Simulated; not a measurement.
## ZrO2 (P2_1/c): Ta_Zr, q = 0

One charge state (0) of a substitutional impurity in ZrO2 (P2_1/c), run in a cell of 96 host atoms with 1 Zr taken out and 1 Ta put in.

Calculated with an electronic-structure code; plane-wave PAW DFT, r2SCAN; relaxation and single points of a defect supercell.

### Step 1. Starting point

The cell holds 96 atoms: 31 Zr, 64 O and 1 Ta. Cell: a = 10.304 Å, b = 10.454 Å, c = 10.658 Å, α = 90.0°, β = 99.4°, γ = 90.0°. It derives from ZrO2 (space group P2_1/c). Nearest the centre at fractional (0.638, 0.521, 0.605): Ta88 at 0.00 Å, O90 at 2.05 Å, O24 at 2.07 Å, O68 at 2.15 Å, O77 at 2.16 Å, O91 at 2.17 Å, O93 at 2.26 Å, O58 at 2.27 Å.

Known beforehand: the electronic dielectric constant, principal values (4.99, 5.46, 5.48), and the static one, principal values (17.55, 22.75, 24.92), computed on the host (DFPT, PBEsol, on the r2SCAN cell), and a cell off the functional's own equilibrium shifts the ionic part.

The cell's shortest repeat is 10.3 Å.

The run is spin-polarised, with the moment locked to 1 μB.

### Step 2. Relaxing the atoms, r2SCAN

Each atom starts 0.05 Å or so off its site in a random direction. Forces are taken at one point at (¼, ¼, ¼). The electron count is odd, so at least one spin is unpaired; this run locks the moment at 1 μB.

q0_M1.relax/input.yaml

```yaml
crystal:
  lattice:
    - [5.15224356, 0.0, 0.00176417]
    - [0.0, 5.22701853, 0.0]
    - [-0.87177064, 0.0, 5.25741753]
  atoms:
    - { symbol: Zr, position: [0.7238563, 0.95788826, 0.79024022] }
    - { symbol: Zr, position: [0.7238563, 0.54211174, 0.29024022] }
    - { symbol: Zr, position: [0.2761437, 0.45788826, 0.70975978] }
    - { symbol: Zr, position: [0.2761437, 0.04211174, 0.20975978] }
    - { symbol: O, position: [0.06920479, 0.16631108, 0.84402479] }
    - { symbol: O, position: [0.06920479, 0.33368892, 0.34402479] }
    - { symbol: O, position: [0.55039684, 0.25737204, 0.0220931] }
    - { symbol: O, position: [0.44960316, 0.75737204, 0.4779069] }
    - { symbol: O, position: [0.55039684, 0.24262796, 0.5220931] }
    - { symbol: O, position: [0.44960316, 0.74262796, 0.9779069] }
    - { symbol: O, position: [0.93079521, 0.66631108, 0.65597521] }
    - { symbol: O, position: [0.93079521, 0.83368892, 0.15597521] }
  supercell: [2, 2, 2]
  defects: [{ substitution: { at: 87, symbol: Ta } }]
basis:
  ecutwfc: 500
  xc_grid: 2
hamiltonian:
  xc: r2scan
  pseudopotentials: { kind: paw, paw: { folder: soft_1 } }
kpoints:
  mp_grid: { grid: [1, 1, 1], shift: [0.25, 0.25, 0.25] }
magnetization:
  spin_polarized: true
  initial_magnetization: 1
  spin_locking: { lock_magnetization: hard }
scf:
  occupations: { method: fixed }
  max_iter: 80
output:
  forces: true
  charged_corrections:
    epsilon: [[5.41, 0.0, 0.17], [0.0, 5.46, 0.0], [0.17, 0.0, 5.06]]
    static_epsilon: [[24.57, 0.0, 1.56], [0.0, 22.75, 0.0], [1.56, 0.0, 17.9]]
relax:
  f_tol: 0.02
  max_steps: 80
  random_displacement: { amplitude: 0.05, seed: 4176 }
checkpoint:
  write: "../q0_M1.relax.run"
  compress: false
  write_wavefunctions: true
  write_every: 100000
```

On the command line:

```console
dft run input.yaml --threads 4 --pin off --max-ram 15073MiB --backend cpu --events-out ev --progress --plain --runs-dir out
```

Numbers of over 12 decimals in the logs are rounded to 6 here.

Log:

```text
[... repeated set-up lines and file paths are left out, and long positions are rounded to six places ...]
Warning: This run holds its total moment fixed (magnetization.spin_locking.lock_magnetization: hard) and mixes its density by anderson or broyden (scf.mixing.algorithm, typed or taken by auto). [...]
Engine: dft, aarch64-unknown-linux-gnu
Pseudopotentials: kind: paw
Pseudopotential: Zr, paw, valence charge 12, recommended cutoff 500 eV (meta_gga), soft_1/Zr.paw
Pseudopotential: O, paw, valence charge 6, recommended cutoff 500 eV (meta_gga), soft_1/O.paw
Pseudopotential: Ta, paw, valence charge 13, recommended cutoff 500 eV (meta_gga), soft_1/Ta.paw
Functional definition: r2SCAN
  parameter k0 = 0.174
  parameter k1 = 0.065
  parameter a1 = 4.9479
  exchange = r2scan_x(k0 = k0, k1 = k1, a1 = a1)
  correlation = r2scan_c
Crystal: 96 atoms, lattice volume = 1132.759 Å³
Basis set: ecut = 500 eV, 28759 PW (Γ), exchange–correlation on 160×160×160 points (8 copies of the dense FFT grid, shifted against one another)
Bands: 481, of which v1, the nominal top of the filled ones, is band 385 counted from 1 (384 counted from 0)
Symmetry: 1 space group operations
k-points: 1
Non-local potential: Zr, projectors of the file, l = 0: 3, l = 1: 2, l = 2: 2, l = 3: 1
Non-local potential: O, projectors of the file, l = 0: 2, l = 1: 2, l = 2: 1
Non-local potential: Ta, projectors of the file, l = 0: 3, l = 1: 2, l = 2: 2, l = 3: 1
PAW form: soft (Blöchl's): semilocal exchange-correlation on the pseudo side does not see the compensation charge
PAW frozen core: Zr, regenerated for the run's functional (the file was generated under x = pbe(κ = 0.804, μ = 0.219515), c = pbe(β = 0.066725))
PAW frozen core: O, regenerated for the run's functional (the file was generated under x = pbe(κ = 0.804, μ = 0.219515), c = pbe(β = 0.066725))
PAW frozen core: Ta, regenerated for the run's functional (the file was generated under x = pbe(κ = 0.804, μ = 0.219515), c = pbe(β = 0.066725))
PAW one-centre angular grid: Zr, 590 points (default); XC on 160 Gauss nodes
PAW one-centre angular grid: O, 302 points (default); XC on 160 Gauss nodes
PAW one-centre angular grid: Ta, 590 points (default); XC on 160 Gauss nodes
Initial density: superposition of atomic densities (chi_scale 0.1, normalization cell, long waves kept (reshape's long-wave potential 0.04 eV rms))
Starting moments: Σ|m| = 1 μB on 96 of 96 sites
Initial wavefunctions: pseudopotential atomic-orbital guess
Functional: x = r2scan, c = r2scan; τ floored in thin density (d = 2e-4 eV/Å³)
SCF iter   1: F=—  HF=-176565.584433 eV  |F-HF|=—  |Δ(HF+E_count)|=         —  Δρ=3.18e-2 (↑3.09e-2 ↓3.18e-2)  dr2=4.99e1  dr2_τ=2.17e0  dr2_m=7.78e-3  M=1.000 μB ∫|m|=1.010 μB  β_m=1.20  ethr=3.10e-3  ⟨swp⟩=5.0  Hψ=2650  notcnv=0  defer=186
preconditioner: auto → Resta (q_TF=auto, 2.558 Å⁻¹)  ε∞=5.1  [insulator: Δε(μ)=0.067 eV  Ē_g=12.360 eV  n_scr=316 (ndim 8)  ℏωp=25.0 eV  f_vac=0.000  ε∞_Penn≈5.1]
spin=Collinear: Resta preconditioning applied to the charge; magnetization (m = ρ↑ − ρ↓) channel mixes plain (no charge-response kernel on spin).
SCF iter   2: F=—  HF=-176565.205163 eV  |F-HF|=—  |Δ(HF+E_count)|=   3.79e-1  Δρ=2.19e-2 (↑2.19e-2 ↓2.19e-2)  dr2=2.01e1  dr2_τ=3.05e-1  dr2_m=4.12e-2  M=1.000 μB ∫|m|=1.074 μB  β_m=1.20  ethr=3.10e-3  ⟨swp⟩=4.0  Hψ=1556  notcnv=0  defer=181  κ⁻¹=1.0e0(r=1)
SCF iter   3: F=—  HF=-176568.498576 eV  |F-HF|=—  |Δ(HF+E_count)|=    3.29e0  Δρ=1.43e-2 (↑1.43e-2 ↓1.37e-2)  dr2=6.95e0  dr2_τ=1.03e-1  dr2_m=3.16e-2  M=1.000 μB ∫|m|=1.208 μB  β_m=1.20  ethr=2.62e-3  ⟨swp⟩=3.0  Hψ=1495  notcnv=0  defer=187  κ⁻¹=1.1e-1(r=2)
SCF iter   4: F=—  HF=-176569.053442 eV  |F-HF|=—  |Δ(HF+E_count)|=   5.55e-1  Δρ=8.13e-3 (↑7.60e-3 ↓8.13e-3)  dr2=2.30e0  dr2_τ=3.80e-2  dr2_m=2.71e-2  M=1.000 μB ∫|m|=1.156 μB  β_m=1.20  ethr=9.04e-4  ⟨swp⟩=3.0  Hψ=2201  notcnv=0  defer=186  κ⁻¹=4.9e-2(r=3)
SCF iter   5: F=—  HF=-176569.200888 eV  |F-HF|=—  |Δ(HF+E_count)|=   1.47e-1  Δρ=2.68e-3 (↑2.68e-3 ↓2.50e-3)  dr2=2.65e-1  dr2_τ=4.68e-3  dr2_m=4.06e-3  M=1.000 μB ∫|m|=1.103 μB  β_m=1.20  ethr=2.99e-4  ⟨swp⟩=3.5  Hψ=1560  notcnv=0  defer=189  κ⁻¹=8.4e-3(r=4)
SCF iter   6: F=—  HF=-176569.215701 eV  |F-HF|=—  |Δ(HF+E_count)|=   1.48e-2  Δρ=2.15e-3 (↑2.15e-3 ↓1.84e-3)  dr2=1.32e-1  dr2_τ=1.88e-3  dr2_m=8.25e-4  M=1.000 μB ∫|m|=1.099 μB  β_m=1.20  ethr=3.45e-5  ⟨swp⟩=3.0  Hψ=1679  notcnv=0  defer=189  κ⁻¹=1.3e-3(r=5)
SCF iter   7: F=—  HF=-176569.237795 eV  |F-HF|=—  |Δ(HF+E_count)|=   2.21e-2  Δρ=1.08e-3 (↑1.08e-3 ↓9.68e-4)  dr2=3.45e-2  dr2_τ=3.93e-4  dr2_m=6.27e-4  M=1.000 μB ∫|m|=1.099 μB  β_m=1.20  ethr=1.71e-5  ⟨swp⟩=4.5  Hψ=1561  notcnv=0  defer=189  κ⁻¹=3.4e-4(r=6)
SCF iter   8: F=—  HF=-176569.239994 eV  |F-HF|=—  |Δ(HF+E_count)|=   2.20e-3  Δρ=6.63e-4 (↑6.04e-4 ↓6.63e-4)  dr2=1.40e-2  dr2_τ=1.27e-4  dr2_m=4.27e-5  M=1.000 μB ∫|m|=1.098 μB  β_m=1.20  ethr=4.49e-6  ⟨swp⟩=3.0  Hψ=1679  notcnv=0  defer=189  κ⁻¹=1.9e-4(r=7)
SCF iter   9: F=—  HF=-176569.241276 eV  |F-HF|=—  |Δ(HF+E_count)|=   1.28e-3  Δρ=2.61e-4 (↑2.61e-4 ↓2.04e-4)  dr2=1.44e-3  dr2_τ=8.21e-5  dr2_m=2.20e-4  M=1.000 μB ∫|m|=1.099 μB  β_m=1.20  ethr=1.81e-6  ⟨swp⟩=3.0  Hψ=1557  notcnv=0  defer=189  κ⁻¹=3.5e-5(r=8)
SCF iter  10: F=—  HF=-176569.240333 eV  |F-HF|=—  |Δ(HF+E_count)|=   9.43e-4  Δρ=3.41e-4 (↑3.41e-4 ↓1.37e-4)  dr2=9.69e-4  dr2_τ=4.82e-5  dr2_m=2.11e-4  M=1.000 μB ∫|m|=1.098 μB  β_m=1.20  ethr=1.88e-7  ⟨swp⟩=2.5  Hψ=1734  notcnv=0  defer=189  κ⁻¹=4.5e-5(r=8)
SCF iter  11: F=—  HF=-176569.240809 eV  |F-HF|=—  |Δ(HF+E_count)|=   4.77e-4  Δρ=3.54e-4 (↑3.54e-4 ↓1.32e-4)  dr2=1.13e-3  dr2_τ=4.23e-5  dr2_m=1.95e-4  M=1.000 μB ∫|m|=1.098 μB  β_m=1.20  ethr=1.26e-7  ⟨swp⟩=2.5  Hψ=1551  notcnv=0  defer=189  κ⁻¹=4.2e-6(r=8)
SCF iter  12: F=—  HF=-176569.240863 eV  |F-HF|=—  |Δ(HF+E_count)|=   5.35e-5  Δρ=3.50e-4 (↑3.50e-4 ↓1.31e-4)  dr2=1.12e-3  dr2_τ=4.15e-5  dr2_m=1.90e-4  M=1.000 μB ∫|m|=1.098 μB  β_m=1.20  ethr=1.26e-7  ⟨swp⟩=1.5  Hψ=780  notcnv=0  defer=189  κ⁻¹=9.2e-8(r=8)
SCF iter  13: F=—  HF=-176569.241953 eV  |F-HF|=—  |Δ(HF+E_count)|=   1.09e-3  Δρ=2.14e-4 (↑2.14e-4 ↓1.10e-4)  dr2=5.76e-4  dr2_τ=1.58e-5  dr2_m=5.57e-5  M=1.000 μB ∫|m|=1.098 μB  β_m=1.20  ethr=1.26e-7  ⟨swp⟩=4.0  Hψ=2327  notcnv=0  defer=189  κ⁻¹=9.6e-7(r=8)
SCF iter  14: F=—  HF=-176569.242200 eV  |F-HF|=—  |Δ(HF+E_count)|=   2.47e-4  Δρ=1.42e-4 (↑1.42e-4 ↓9.57e-5)  dr2=3.64e-4  dr2_τ=6.24e-6  dr2_m=1.06e-5  M=1.000 μB ∫|m|=1.098 μB  β_m=1.20  ethr=7.48e-8  ⟨swp⟩=3.5  Hψ=2416  notcnv=0  defer=189  κ⁻¹=1.7e-6(r=8)
[...]
relax step   6: F+E_penalty+E_count = -176571.20452046 eV  Δ(F+E_penalty+E_count) = -1.380e-3 eV  max|allowed force component| = 5.123e-2 eV/Å  Δτ_max = 0.0184 Å  (11 SCF iters, dr2 threshold 8.26e-7 eV, accepted)
relax step   7: F+E_penalty+E_count = -176571.20546688 eV  Δ(F+E_penalty+E_count) = -9.464e-4 eV  max|allowed force component| = 2.697e-2 eV/Å  Δτ_max = 0.0071 Å  (11 SCF iters, accepted)
SCF iter   1: F=—  HF=-176571.206933 eV  |F-HF|=—  |Δ(HF+E_count)|=         —  Δρ=7.63e-5 (↑7.63e-5 ↓5.71e-5)  dr2=9.52e-5  dr2_τ=5.88e-4  dr2_m=1.05e-5  M=1.000 μB ∫|m|=1.097 μB  β_m=1.20  ethr=1.10e-7  ⟨swp⟩=4.5  Hψ=2087  notcnv=0  defer=189
SCF iter   2: F=—  HF=-176571.205543 eV  |F-HF|=—  |Δ(HF+E_count)|=   1.39e-3  Δρ=4.45e-5 (↑4.45e-5 ↓4.33e-5)  dr2=4.91e-5  dr2_τ=1.06e-6  dr2_m=2.28e-7  M=1.000 μB ∫|m|=1.097 μB  β_m=1.20  ethr=1.24e-8  ⟨swp⟩=2.5  Hψ=1798  notcnv=0  defer=182  κ⁻¹=1.0e0(r=1)
SCF iter   3: F=—  HF=-176571.205542 eV  |F-HF|=—  |Δ(HF+E_count)|=   1.30e-6  Δρ=3.02e-5 (↑3.02e-5 ↓2.89e-5)  dr2=2.28e-5  dr2_τ=4.37e-7  dr2_m=5.46e-8  M=1.000 μB ∫|m|=1.097 μB  β_m=1.20  ethr=6.38e-9  ⟨swp⟩=2.0  Hψ=1168  notcnv=0  defer=182  κ⁻¹=1.0e-2(r=2)
SCF iter   4: F=—  HF=-176571.205543 eV  |F-HF|=—  |Δ(HF+E_count)|=   1.20e-6  Δρ=9.84e-6 (↑8.43e-6 ↓9.84e-6)  dr2=2.50e-6  dr2_τ=3.23e-8  dr2_m=1.94e-8  M=1.000 μB ∫|m|=1.097 μB  β_m=1.20  ethr=2.96e-9  ⟨swp⟩=2.5  Hψ=1550  notcnv=0  defer=182  κ⁻¹=7.9e-4(r=3)
SCF iter   5: F=—  HF=-176571.205544 eV  |F-HF|=—  |Δ(HF+E_count)|=   4.44e-7  Δρ=4.91e-6 (↑3.86e-6 ↓4.91e-6)  dr2=5.73e-7  dr2_τ=1.16e-8  dr2_m=1.82e-8  M=1.000 μB ∫|m|=1.097 μB  β_m=1.20  ethr=3.25e-10  ⟨swp⟩=2.5  Hψ=1549  notcnv=0  defer=182  κ⁻¹=3.7e-4(r=4)
SCF iter   6: F=—  HF=-176571.205544 eV  |F-HF|=—  |Δ(HF+E_count)|=   1.83e-7  Δρ=2.63e-6 (↑2.63e-6 ↓2.25e-6)  dr2=1.76e-7  dr2_τ=4.03e-9  dr2_m=6.85e-9  M=1.000 μB ∫|m|=1.097 μB  β_m=1.20  ethr=7.45e-11  ⟨swp⟩=2.5  Hψ=1475  notcnv=0  defer=182  κ⁻¹=1.1e-4(r=5)
SCF iter   7: F=—  HF=-176571.205544 eV  |F-HF|=—  |Δ(HF+E_count)|=   4.96e-8  Δρ=1.84e-6 (↑1.84e-6 ↓1.56e-6)  dr2=8.28e-8  dr2_τ=1.12e-9  dr2_m=7.83e-10  M=1.000 μB ∫|m|=1.097 μB  β_m=1.20  ethr=1.30e-11  ⟨swp⟩=4.0  Hψ=2509  notcnv=0  κ⁻¹=1.6e-5(r=6)
SCF iter   8: F=-176571.205544 eV  HF=-176571.205544 eV  |F-HF|=4.31e-9  |Δ(HF+E_count)|=   9.75e-9  Δρ=1.09e-6 (↑1.09e-6 ↓1.05e-6)  dr2=3.31e-8  dr2_τ=4.58e-10  dr2_m=2.41e-10  M=1.000 μB ∫|m|=1.097 μB  ethr=1.08e-11  ⟨swp⟩=3.5  Hψ=2401  notcnv=0
SCF 8 converged in 8 iterations: F = -176571.205544 eV  dr2 = 3.31e-8
relax step   8: F+E_penalty+E_count = -176571.20554378 eV  Δ(F+E_penalty+E_count) = -7.690e-5 eV  max|allowed force component| = 9.511e-3 eV/Å  Δτ_max = 0.0029 Å  (8 SCF iters, accepted)
NSCF: frozen V_eff on 1 k-points
the band table was solved once a step of the walk had ended and its energy, with any forces and stress, was formed, with the checks that follow a solve (4038 applications of the Hamiltonian). They found nothing against the state; [...]
iter 1 solved again at ethr=4.31e-12 eV; its pass at ethr=3.10e-3 eV (dr2=3.32e-8 eV) is discarded
SCF iter   1: F=—  HF=-176571.205544 eV  |F-HF|=—  |Δ(HF+E_count)|=         —  Δρ=1.09e-6 (↑1.09e-6 ↓1.05e-6)  dr2=3.31e-8  dr2_τ=4.58e-10  dr2_m=2.41e-10  M=1.000 μB ∫|m|=1.097 μB  β_m=1.20  ethr=4.31e-12  ⟨swp⟩=2.0  Hψ=3434  notcnv=0
SCF iter   2: F=-176571.205544 eV  HF=-176571.205544 eV  |F-HF|=3.70e-9  |Δ(HF+E_count)|=   3.20e-9  Δρ=8.01e-7 (↑7.87e-7 ↓8.01e-7)  dr2=1.97e-8  dr2_τ=2.34e-10  dr2_m=2.70e-11  M=1.000 μB ∫|m|=1.097 μB  ethr=4.30e-12  ⟨swp⟩=2.5  Hψ=1740  notcnv=0
SCF 9 converged in 2 iterations: F = -176571.205544 eV  dr2 = 1.97e-8
NSCF: frozen V_eff on 1 k-points
the band table was solved once a step of the walk had ended and its energy, with any forces and stress, was formed, with the checks that follow a solve (2700 applications of the Hamiltonian). They found nothing against the state; [...]
SCF converged after 2 iterations
Stability not checked: this state was not tested for a lower state beside it, because the mixer in use, unlike msr1, does not test its closes by its own steps (another_mixer; see scf.mixing.algorithm and scf.lower_state_search)
Magnetization: 1.0000 μB (385.0000 up, 384.0000 down)
Absolute magnetization: 1.1079 μB (∫|ρ↑−ρ↓|, with the PAW one-centre terms)
Spin contamination: 0.0030 ħ² per cell (⟨S²⟩ above its minimum at these occupations)
Per-site moments (μB) at R_I (Å): [(0.00196231, 0.844042), (0.000221318, 0.845800), (0.00122256, 0.847419), [... 93 left out ...]
Free energy (F): -176571.205544 eV
Harris-Foulkes:  -176571.205544 eV  (|F-HF|=3.70e-9)
Internal energy: -176571.205544 eV  (E = F + TS)
E sigma→0 (E₀):  -176571.205544 eV
Fermi energy:    13.843930 (↑ 13.843930, ↓ 9.934326) eV
--- Per-component energies (eV) ---
  E_band       = -3726.178767
  E_kinetic    = 21108.061126
  E_local      = -40051.219605  (includes V_loc(G=0)·N_el)
  E_nonlocal   = 5515.611315
  E_hartree    = 13991.876372
  E_xc         = -9539.408316
  E_vxc        = -13166.146130  (∫ρ·V_xc dr)
  E_paw        = -111271.132818  (= ΣΔE_a)
  E_vpaw       = -5918.079009  (= ΣTr[D̂ρ^β])
  E_aug_tail   = 0.017107  (compensation charges beyond the density's cutoff)
  E_vtau       = 801.824389  (kinetic-family band-sum trace: ∫τ·v_τ [+ j·A + Jᵃ·Aᵃ] dr)
  E_ewald      = -56317.102958
  E_core_change = -7.907766  (= ΣΔE_core)
  E_smearing   = -0.000000  (= −TS)
  E_closure    = 0.000000  (closes the sum)
  Σ components = -176571.205544   (vs F -176571.205544, Δ=0.00e0)
--- Forces (eV/Å), atoms counted from 1 ---
  atom   1  Zr     0.00254139    -0.00223825    -0.00180063
  atom   2  Zr     0.00104938    -0.00059575     0.00301735
  [... 21 atoms left out ...]
  atom  24  O      0.00039381     0.00614790     0.00085166
  [... 33 atoms left out ...]
  atom  58  O      0.00391587    -0.00063898    -0.00159754
  [... 9 atoms left out ...]
  atom  68  O     -0.00314061    -0.00589463     0.00361393
  [... 8 atoms left out ...]
  atom  77  O     -0.00153286     0.00158072    -0.00176506
  [... 9 atoms left out ...]
  atom  87  Zr     0.00127103    -0.00104268    -0.00050086
  atom  88  Ta    -0.00247916    -0.00951377    -0.00765113
  [... 1 atom left out ...]
  atom  90  O      0.00044691     0.00174257     0.00138230
  atom  91  O     -0.00399453     0.00182911    -0.00147321
  [... 1 atom left out ...]
  atom  93  O     -0.00009392     0.00407375     0.00242584
  [... 3 atoms left out ...]
  max |Σ_I F_I| component: 9.92e-4 eV/Å
--- Band table (eV) ---
  k-point 0 ↑: bands = ["-58.5327", "-39.0166", "-39.0018", "-38.9953", [... 473 left out ...] "17.4449", "17.4730", "17.5343", "17.5873"]
  k-point 0 ↓: bands = ["-58.2343", "-39.0133", "-38.9973", "-38.9907", [... 473 left out ...] "17.4622", "17.4861", "17.5497", "17.6086"]
--- Relaxed structure (8 steps of the walk, 8 accepted, 0 SCFs on fresh bases) ---
  F+E_penalty+E_count = -176571.20554378 eV   max|allowed force component| = 9.511e-3 eV/Å
  atoms:
    - { symbol: Zr, position: [0.363336, 0.478681, 0.396408] }
    - { symbol: Zr, position: [0.361621, 0.270942, 0.145053] }
    [... 21 atoms left out ...]
    - { symbol: O, position: [0.473096, 0.414527, 0.579017] }
    [... 33 atoms left out ...]
    - { symbol: O, position: [0.721167, 0.374706, 0.489883] }
    [... 9 atoms left out ...]
    - { symbol: O, position: [0.715560, 0.380780, 0.738316] }
    [... 8 atoms left out ...]
    - { symbol: O, position: [0.540281, 0.580378, 0.428006] }
    [... 9 atoms left out ...]
    - { symbol: Zr, position: [0.638247, 0.728288, 0.855822] }
    - { symbol: Ta, position: [0.639798, 0.522358, 0.603660] }
    [... 1 atom left out ...]
    - { symbol: O, position: [0.537257, 0.661447, 0.672109] }
    - { symbol: O, position: [0.774839, 0.627052, 0.512424] }
    [... 1 atom left out ...]
    - { symbol: O, position: [0.772680, 0.620309, 0.758866] }
    [... 3 atoms left out ...]
```

Run time: 16 min. Hardware: 4 threads of Arm Neoverse V2, shared host; peak memory 7.7 GiB.

Relaxation path:

| step | energy less that of the first step (eV) | largest force component (eV/Å) |
| --- | --- | --- |
| 1 | 0.0000 | 1.5116 |
| 2 | -1.1352 | 0.9791 |
| 3 | -1.7860 | 0.4352 |
| 4 | -1.8968 | 0.2587 |
| 5 | -1.9608 | 0.0862 |
| 6 | -1.9622 | 0.0512 |
| 7 | -1.9632 | 0.0270 |
| 8 | -1.9632 | 0.0095 |

The atoms that moved most (Å, from the sites as typed, ahead of the random displacement, the mean shift of all atoms taken out):

| atom | dx | dy | dz | length |
| --- | --- | --- | --- | --- |
| O68 | -0.094 | 0.021 | -0.011 | 0.097 |
| O24 | 0.078 | -0.025 | 0.006 | 0.082 |
| O77 | 0.048 | -0.030 | 0.058 | 0.082 |
| O90 | 0.028 | -0.057 | -0.004 | 0.064 |
| Zr62 | -0.031 | 0.043 | -0.005 | 0.053 |
| O58 | -0.039 | 0.035 | 0.005 | 0.052 |
| O78 | -0.015 | -0.026 | 0.031 | 0.043 |
| O66 | -0.015 | -0.032 | 0.016 | 0.039 |

The largest force component ends at 0.0095 eV/Å, within the tolerance of 0.02 eV/Å. The energy fell by 1.96 eV, counted from the randomly displaced start.

Neighbours of Ta88 at the end:

| atom | distance (Å) |
| --- | --- |
| O90 | 2.004 |
| O24 | 2.035 |
| O77 | 2.073 |
| O68 | 2.120 |
| O91 | 2.126 |
| O58 | 2.211 |
| O93 | 2.218 |
| Zr1 | 3.339 |

(Part 1 of 2 ends here.)

[Logs are printed without paths, hosts, clocks, repeated set-up lines and the standing remarks that a program may print on its own settings, such as how far it seeks lower states.]

[Hosts, paths, dates, database ids (printed as entryN), source tags and the programs' standing remarks are cut or masked in the printed files.]

[A defect's name tells the site on which it was built; relaxed atoms can leave that site.]

[For some hosts the program warned that the k-mesh of the response run may be too coarse for force constants and the static dielectric constant; such warnings are not shown here.]
